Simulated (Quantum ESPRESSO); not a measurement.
# InNi2SbO6: which magnetic order is lowest

Wanted: the moments of InNi2SbO6 and the energy of each order that was tried.

Main program and level: Quantum ESPRESSO 7.5; PBE with U = 6 eV on Ni d (ortho-atomic projectors); plane waves with GBRV 1.5 PBE potentials, no spin-orbit coupling.

Experimental background.

For Ni2InSbO6, corundum-related ordered chiral polar structure (bulk crystal), “Field-induced magnetic structures in the chiral polar antiferromagnet Ni2InSbO6” (2023, arxiv:2307.09082) quotes earlier work: moment (ordered Ni2+ moment in the helical phase) 1.89 μB [Literature value from earlier neutron diffraction; long-wavelength helical order …].

Report form: the programs' logs are mostly left out.

## 1. Starting point

Symmetry: R3, No. 146, trigonal system. Conventional cell: a = 5.286 Å, b = 5.286 Å, c = 14.240 Å, α = 90.00°, β = 90.00°, γ = 120.00°. In has 6 O at 2.13 to 2.29 Å nearest. Nearest to Ni lie 6 O at 2.05 to 2.15 Å. Nearest to Ni lie 6 O at 2.08 to 2.16 Å. Nearest to Sb lie 6 O at 2.00 to 2.06 Å. Nearest to O lie 1 Sb at 2.00 Å and 2 Ni at 2.08 to 2.15 Å and 1 In at 2.29 Å. Nearest to O lie 2 Ni at 2.05 to 2.16 Å and 1 Sb at 2.06 Å and 1 In at 2.13 Å. Farther neighbours and most contacts between anions are not listed.

The cell comes from Materials Project 2023-11-01, a database of computed structures, and need not be the stable phase.

## 2. Run 1 (ferro ++)

The signs are those of the starting moments on the seeded atoms, the atoms that are given a moment.

Contents of pw.in:

```
&CONTROL
  calculation = 'scf'
  prefix = 'pwscf'
  outdir = './tmp'
  pseudo_dir = './pseudo'
  disk_io = 'nowf'
/
&SYSTEM
  ibrav = 0
  celldm(1) = 8
  nat = 10
  ntyp = 4
  ecutwfc = 40
  ecutrho = 280
  nbnd = 66
  occupations = 'smearing'
  smearing = 'fd'
  degauss = 0.00367493
  nspin = 2
  starting_magnetization(1) = 0
  starting_magnetization(2) = 0.1111
  starting_magnetization(3) = 0
  starting_magnetization(4) = 0
/
&ELECTRONS
  conv_thr = 2d-08
  electron_maxstep = 150
  mixing_beta = 0.3
/
ATOMIC_SPECIES
In    114.8180 in_pbe_v1.4.uspp.F.UPF
Ni     58.6934 ni_pbe_v1.4.uspp.F.UPF
Sb    121.7600 sb_pbe_v1.4.uspp.F.UPF
O      15.9990 o_pbe_v1.2.uspp.F.UPF
CELL_PARAMETERS alat
   0.6243546544384    0.3604713278128    1.1212377622045
  -0.6243546544384    0.3604713278128    1.1212377622045
   0.0000000000000   -0.7209426556257    1.1212377622045
ATOMIC_POSITIONS crystal
In      0.2056830000    0.2056830000    0.2056830000
Ni      0.9983680000    0.9983680000    0.9983680000
Ni      0.4931743300    0.4931743300    0.4931743300
Sb      0.6959510000    0.6959510000    0.6959510000
O       0.7864580000    0.0838620000    0.4128670000
O       0.0838620000    0.4128670000    0.7864580000
O       0.4128670000    0.7864580000    0.0838620000
O       0.3021400000    0.8828500000    0.6150450000
O       0.8828500000    0.6150450000    0.3021400000
O       0.6150450000    0.3021400000    0.8828500000
K_POINTS automatic
6 6 6 0 0 0
HUBBARD {ortho-atomic}
U Ni-3d 6.0000
```

On the command line:

```sh
$ OMP_NUM_THREADS=1 mpirun -n 4 pw.x -nk 4 -in pw.in > pw.out
```

Wall time 3.8 min (4 MPI ranks of Intel Xeon Platinum 8488C (Sapphire Rapids), shared host); peak memory 0.93 GiB; 15 min of CPU time.

Spin moment in the atom's sphere by atom:

| atom | spin moment in the atom's sphere (μB) |
| --- | --- |
| In1 | 0.00 |
| Ni2 | 1.72 |
| Ni3 | 1.72 |
| Sb4 | 0.00 |
| O5 | 0.07 |
| O6 | 0.07 |
| O7 | 0.07 |
| O8 | 0.07 |
| O9 | 0.07 |
| O10 | 0.07 |

Read from the output:

```yaml
smearing_term_ts: 3.23e-7 eV
magnetization: 4 μB
absolute_magnetization: 4.071 μB
final_state: ferromagnetic
```

Spin density in the ac plane of the conventional cell at fractional y = 0.000, with atoms of In and Ni and Sb and O within 0.2 Å of it.

Values in e/Å³, 24 rows by 15 columns, each cell a mean:
```
1.6 1.2 0.2 0.0 0.0 0.0 0.0 0.0 0.0 0.0 0.0 0.0 0.0 0.0 0.7
0.0 0.0 0.0 0.0 0.1 0.1 0.0 0.0 0.0 0.0 0.0 0.0 0.0 0.0 0.0
0.0 0.0 0.0 0.0 0.1 0.1 0.0 0.0 0.0 0.0 0.0 0.0 0.0 0.0 0.0
0.0 0.0 0.0 0.0 0.0 0.0 0.0 0.0 0.0 0.0 0.0 0.0 0.0 0.0 0.0
0.0 0.0 0.0 0.0 0.0 0.0 0.0 0.0 0.0 0.0 0.0 0.0 0.0 0.0 0.0
0.0 0.0 0.0 0.0 0.0 0.0 0.0 0.0 0.0 0.1 0.0 0.0 0.0 0.0 0.0
0.0 0.0 0.0 0.0 0.0 0.0 0.0 0.0 0.1 0.1 0.1 0.0 0.0 0.0 0.0
0.0 0.0 0.0 0.0 0.0 0.0 0.0 0.0 0.0 0.0 0.0 0.0 0.0 0.0 0.0
0.0 0.0 0.0 0.0 0.0 0.0 0.0 0.0 0.0 0.0 0.0 0.0 0.0 0.0 0.0
0.0 0.0 0.0 0.0 0.0 0.1 0.0 0.0 0.0 0.0 0.0 0.0 0.0 0.0 0.0
0.0 0.3 0.1 0.0 0.1 0.1 0.0 0.0 0.0 0.0 0.0 0.0 0.0 0.0 0.1
3.8 1.4 0.1 0.0 0.0 0.0 0.0 0.0 0.0 0.0 0.0 0.0 0.0 0.2 2.7
0.7 0.1 0.0 0.0 0.0 0.0 0.0 0.0 0.0 0.0 0.0 0.0 0.0 0.4 1.4
0.0 0.0 0.0 0.0 0.0 0.0 0.0 0.0 0.0 0.0 0.0 0.1 0.0 0.0 0.0
0.0 0.0 0.0 0.0 0.0 0.0 0.0 0.0 0.0 0.0 0.1 0.1 0.0 0.0 0.0
0.0 0.0 0.0 0.0 0.0 0.0 0.0 0.0 0.0 0.0 0.0 0.0 0.0 0.0 0.0
0.0 0.0 0.0 0.0 0.0 0.0 0.0 0.0 0.0 0.0 0.0 0.0 0.0 0.0 0.0
0.0 0.0 0.0 0.0 0.0 0.1 0.0 0.0 0.0 0.0 0.0 0.0 0.0 0.0 0.0
0.0 0.0 0.0 0.0 0.1 0.1 0.0 0.0 0.0 0.0 0.0 0.0 0.0 0.0 0.0
0.0 0.0 0.0 0.0 0.0 0.0 0.0 0.0 0.0 0.0 0.0 0.0 0.0 0.0 0.0
0.0 0.0 0.0 0.0 0.0 0.0 0.0 0.0 0.0 0.0 0.0 0.0 0.0 0.0 0.0
0.0 0.0 0.0 0.0 0.0 0.0 0.0 0.0 0.0 0.0 0.0 0.0 0.0 0.0 0.0
0.0 0.0 0.0 0.0 0.0 0.0 0.0 0.0 0.0 0.0 0.1 0.0 0.0 0.1 0.1
3.2 0.6 0.0 0.0 0.0 0.0 0.0 0.0 0.0 0.0 0.0 0.0 0.0 0.5 2.9
```
Columns run along a (5.3 Å), rows up along c (14.2 Å), edges of the conventional cell, whose origin can differ from the input's. Atoms in or near the plane, at fractional coordinates: In at (0.00, 0.79), Ni at (0.00, 0.00), Ni at (0.00, 0.51), Sb at (0.00, 0.30), O at (0.35, 0.24), O at (0.31, 0.91), O at (0.34, 0.57), O at (0.65, 0.73), O at (0.72, 0.40).

Valence density in the ac plane of the conventional cell at fractional y = 0.000, with atoms of In and Ni and Sb and O within 0.2 Å of it. It is the smooth field of the valence electrons, not physical close to the nuclei.

Ten steps, logarithmic in the rise over the least value, from '_' (0 e/Å³) to '@' (33 e/Å³), each cell a mean:
```
%%++::........__________..==##
....::==++++--..__________....
__..::==****==..______________
==::..::::::..____________::--
##**--..________........::==**
**++::________..--++==::::==**
::..__________::==**++--......
______________..::--::..______
________........______________
____..::==++==::..____________
++--..--++**++::..________::==
@@##::..::::::..________..++@@
%%++::______________......--##
....____________..--++++--....
....____________::==****==::..
++--..__________..::----::--==
%%**--........________..::++##
**==::--++++==::________..--++
......--++**==::____________..
______..::::::..______________
________________......________
______________..--====--..____
==::..________..--++**==::..--
@@##::__________..::--::..==@@
```
Columns run along a (5.3 Å), rows up along c (14.2 Å), edges of the conventional cell, whose origin can differ from the input's. Atoms in or near the plane, at fractional coordinates: In at (0.00, 0.79), Ni at (0.00, 0.00), Ni at (0.00, 0.51), Sb at (0.00, 0.30), O at (0.35, 0.24), O at (0.31, 0.91), O at (0.34, 0.57), O at (0.65, 0.73), O at (0.72, 0.40).

## 3. Run 2, typed as antiferro +−

Changes to pw.in since step 2:

```diff
@@ -11,6 +11,6 @@
   nat = 10
-  ntyp = 4
+  ntyp = 5
   ecutwfc = 40
   ecutrho = 280
-  nbnd = 66
+  nbnd = 64
   occupations = 'smearing'
@@ -21,4 +21,5 @@
   starting_magnetization(2) = 0.1111
-  starting_magnetization(3) = 0
+  starting_magnetization(3) = -0.1111
   starting_magnetization(4) = 0
+  starting_magnetization(5) = 0
 /
@@ -31,3 +32,4 @@
 In    114.8180 in_pbe_v1.4.uspp.F.UPF
-Ni     58.6934 ni_pbe_v1.4.uspp.F.UPF
+Ni1    58.6934 ni_pbe_v1.4.uspp.F.UPF
+Ni2    58.6934 ni_pbe_v1.4.uspp.F.UPF
 Sb    121.7600 sb_pbe_v1.4.uspp.F.UPF
@@ -40,4 +42,4 @@
 In      0.2056830000    0.2056830000    0.2056830000
-Ni      0.9983680000    0.9983680000    0.9983680000
-Ni      0.4931743300    0.4931743300    0.4931743300
+Ni1     0.9983680000    0.9983680000    0.9983680000
+Ni2     0.4931743300    0.4931743300    0.4931743300
 Sb      0.6959510000    0.6959510000    0.6959510000
@@ -52,2 +54,3 @@
 HUBBARD {ortho-atomic}
-U Ni-3d 6.0000
+U Ni1-3d 6.0000
+U Ni2-3d 6.0000
```

Wall time 3.6 min (4 MPI ranks); peak memory 1 GiB; 14 min of CPU time.

Spin moment in the atom's sphere by atom:

| atom | spin moment in the atom's sphere (μB) |
| --- | --- |
| In1 | 0.00 |
| Ni2 | 1.70 |
| Ni3 | -1.71 |
| Sb4 | 0.00 |
| O5 | 0.01 |
| O6 | 0.01 |
| O7 | 0.01 |
| O8 | 0.00 |
| O9 | 0.00 |
| O10 | 0.00 |

Numbers from this step:

```
smearing term TS       : 2.59e-8 eV
magnetization          : 0 μB
absolute magnetization : 3.835 μB
final state            : antiferromagnetic
```

Spin density in the ac plane of the conventional cell at fractional y = 0.000, with atoms of In and Ni and Sb and O within 0.2 Å of it.

Ten even steps from '_' (-3.8 e/Å³) to '@' (3.1 e/Å³), each cell a mean:
```
####++++++++++++++++++++++++**
++++++++++++++++++++++++++++++
++++++++++++++++++++++++++++++
++++++++++++++++++++++++++++++
++++++++++++++++++++++++++++++
++++++++++++++++++++++++++++++
++++++++++++++++++++++++++++++
++++++++++++++++++++++++++++++
++++++++++++++++++++++++++++++
++++++++++++++++++++++++++++++
++++++++++++++++++++++++++++++
__--++++++++++++++++++++++++..
==++++++++++++++++++++++++==--
++++++++++++++++++++++++++++++
++++++++++++++++++++++++++++++
++++++++++++++++++++++++++++++
++++++++++++++++++++++++++++++
++++++++++++++++++++++++++++++
++++++++++++++++++++++++++++++
++++++++++++++++++++++++++++++
++++++++++++++++++++++++++++++
++++++++++++++++++++++++++++++
++++++++++++++++++++++++++++++
@@**++++++++++++++++++++++**@@
```
Columns run along a (5.3 Å), rows up along c (14.2 Å), edges of the conventional cell, whose origin can differ from the input's. Atoms in or near the plane, at fractional coordinates: In at (0.00, 0.79), Ni at (0.00, 0.00), Ni at (0.00, 0.51), Sb at (0.00, 0.30), O at (0.35, 0.24), O at (0.31, 0.91), O at (0.34, 0.57), O at (0.65, 0.73), O at (0.72, 0.40).

Valence density in the ac plane of the conventional cell at fractional y = 0.000, with atoms of In and Ni and Sb and O within 0.2 Å of it. It is the smooth field of the valence electrons, not physical close to the nuclei.

Ten steps, logarithmic in the rise over the least value, from '_' (0 e/Å³) to '@' (33 e/Å³), each cell a mean:
```
%%++::........__________..==##
....::==++++--..__________....
__..::==****==..______________
==::..::::::..____________::--
##**--..________........::==**
**++::________..--++==::::==**
::..__________::==**++--......
______________..::--::..______
________........______________
____..::==++==::..____________
++--..--++**++::..________::==
@@##::..::::::..________..++@@
%%++::______________......--##
....____________..--++++--....
....____________::==****==::..
++--..__________..::----::--==
%%**--........________..::++##
**==::--++++==::________..--++
......--++**==::____________..
______..::::::..______________
________________......________
______________..--====--..____
==::..________..--++**==::..--
@@##::__________..::--::..==@@
```
Columns run along a (5.3 Å), rows up along c (14.2 Å), edges of the conventional cell, whose origin can differ from the input's. Atoms in or near the plane, at fractional coordinates: In at (0.00, 0.79), Ni at (0.00, 0.00), Ni at (0.00, 0.51), Sb at (0.00, 0.30), O at (0.35, 0.24), O at (0.31, 0.91), O at (0.34, 0.57), O at (0.65, 0.73), O at (0.72, 0.40).

## 4. Run 3, typed as no spin polarisation

Changes to pw.in since step 3:

```diff
@@ -11,3 +11,3 @@
   nat = 10
-  ntyp = 5
+  ntyp = 4
   ecutwfc = 40
@@ -18,8 +18,2 @@
   degauss = 0.00367493
-  nspin = 2
-  starting_magnetization(1) = 0
-  starting_magnetization(2) = 0.1111
-  starting_magnetization(3) = -0.1111
-  starting_magnetization(4) = 0
-  starting_magnetization(5) = 0
 /
@@ -32,4 +26,3 @@
 In    114.8180 in_pbe_v1.4.uspp.F.UPF
-Ni1    58.6934 ni_pbe_v1.4.uspp.F.UPF
-Ni2    58.6934 ni_pbe_v1.4.uspp.F.UPF
+Ni     58.6934 ni_pbe_v1.4.uspp.F.UPF
 Sb    121.7600 sb_pbe_v1.4.uspp.F.UPF
@@ -42,4 +35,4 @@
 In      0.2056830000    0.2056830000    0.2056830000
-Ni1     0.9983680000    0.9983680000    0.9983680000
-Ni2     0.4931743300    0.4931743300    0.4931743300
+Ni      0.9983680000    0.9983680000    0.9983680000
+Ni      0.4931743300    0.4931743300    0.4931743300
 Sb      0.6959510000    0.6959510000    0.6959510000
@@ -54,3 +47,2 @@
 HUBBARD {ortho-atomic}
-U Ni1-3d 6.0000
-U Ni2-3d 6.0000
+U Ni-3d 6.0000
```

Wall time 88 s (4 MPI ranks); peak memory 0.78 GiB; 5.9 min of CPU time.

Numbers from this step:

| Property | Result |
| --- | --- |
| smearing term TS | 0.04129 eV |
| final state | non-magnetic (no spin polarisation) |

## 5. What a mistake does

As a test, an input with a fault in it is run.

Changes to pw.in since step 4:

```diff
@@ -9,3 +9,2 @@
   ibrav = 0
-  celldm(1) = 8
   nat = 10
@@ -14,3 +13,3 @@
   ecutrho = 280
-  nbnd = 64
+  nbnd = 66
   occupations = 'smearing'
@@ -18,2 +17,7 @@
   degauss = 0.00367493
+  nspin = 2
+  starting_magnetization(1) = 0
+  starting_magnetization(2) = 0.1111
+  starting_magnetization(3) = 0
+  starting_magnetization(4) = 0
 /
@@ -21,3 +25,3 @@
   conv_thr = 2d-08
-  electron_maxstep = 150
+  electron_maxstep = 60
   mixing_beta = 0.3
@@ -29,6 +33,6 @@
 O      15.9990 o_pbe_v1.2.uspp.F.UPF
-CELL_PARAMETERS alat
-   0.6243546544384    0.3604713278128    1.1212377622045
-  -0.6243546544384    0.3604713278128    1.1212377622045
-   0.0000000000000   -0.7209426556257    1.1212377622045
+CELL_PARAMETERS bohr
+   2.6431540372    1.5260256949    4.7466677741
+  -2.6431540372    1.5260256949    4.7466677741
+   0.0000000000   -3.0520513898    4.7466677741
 ATOMIC_POSITIONS crystal
```

It took 21 s on 4 MPI ranks; peak memory 0.34 GiB.

Convergence was reached, yet the input spoils the result.

The fault in the input: cell vectors in angstrom declared as bohr.

The two runs compared:

| quantity | this run | same start on sound input | difference |
| --- | --- | --- | --- |
| largest moment (μB) | 7.998e-5 | 1.7193 | -1.72 |
| magnetization (μB) | 0 | 4 | -4 |
| absolute magnetization (μB) | 0 | 4.071 | -4.07 |

The two runs differ clearly in the largest moment: 8.0e-5 μB against 1.72 μB.

## 6. Ranking

An order is kept where moments of 0.15 μB or more survive with the typed signs; meshes match where a doubled cell samples the same k points as the first cell.

Orders:

| start | final state | typed order kept | energy over the lowest (meV a seeded atom) | largest site moment (μB) | net moment (μB a cell of the first run) | mesh matched | CPU time (s) |
| --- | --- | --- | --- | --- | --- | --- | --- |
| ferro ++ | ferromagnetic | yes | 20.91 | 1.719 | 4 | yes | 918.8 |
| antiferro +- | antiferromagnetic | yes | 0 | 1.708 | 0 | yes | 864.9 |
| no spin polarisation | non-magnetic | - | 2382 | 0 | 0 | yes | 351.2 |

## 7. Occupations of the corrected shells in the lowest state

Occupations of the Hubbard shells:

| block | type | shell | spin | electrons | occupation numbers |
| --- | --- | --- | --- | --- | --- |
| 2 | Ni1 | 3d | up | 4.976 | 0.994 0.995 0.995 0.996 0.996 |
| 2 | Ni1 | 3d | down | 3.242 | 0.134 0.134 0.990 0.992 0.992 |
| 3 | Ni2 | 3d | up | 3.234 | 0.130 0.130 0.991 0.992 0.992 |
| 3 | Ni2 | 3d | down | 4.977 | 0.995 0.995 0.995 0.997 0.997 |

## 8. Results

- lowest state found: antiferromagnetic (from antiferro +-)
- largest site moment: 1.71 μB
- next state with moments: ferromagnetic, 20.9 meV a seeded atom higher
- state without moments (under the same U): 2382 meV a seeded atom higher

In words: Under a U the spinless run pays the Hubbard penalty of a partly filled shell, so its energy overstates what forming the moments gains. Only these 3 starts were compared; other wavevectors, canted and longer-period orders were not. A computed site moment is spin alone and hangs on the region that is counted: the program's spheres do not touch and miss the tail of the moment. Measured moments hold any orbital part as well, and belong to the order of the sample, which need not be the order of this run. In another run degenerate orbitals of a corrected shell are partly filled, so under the U its energy may be too high.

Comparison with the measured values:

```
        quantity  measured  in the sphere  projected shell
moment (Ni) (μB)      1.89  1.71 (-9.6 %)    1.74 (-7.8 %)
```

Measured values from arxiv:2307.09082 (2023).

Verdict: For the moment, of the levels listed nearest comes projected shell (-7.8 %) and farthest in the sphere (-9.6 %). No cell relaxation is part of this session.

[Logs and program files are shortened in this print: banners, set-up blocks, solver, clock and traceback lines can be left out without a mark of their own.]

[Logs are printed without paths, hosts, clocks, repeated set-up lines and the standing remarks that a program may print on its own settings, such as how far it seeks lower states.]

[Hosts, paths, dates, database ids (printed as entryN), source tags and the programs' standing remarks are cut or masked in the printed files.]

[Where a cell is said to come from a database of computed structures, the database is the Materials Project.]
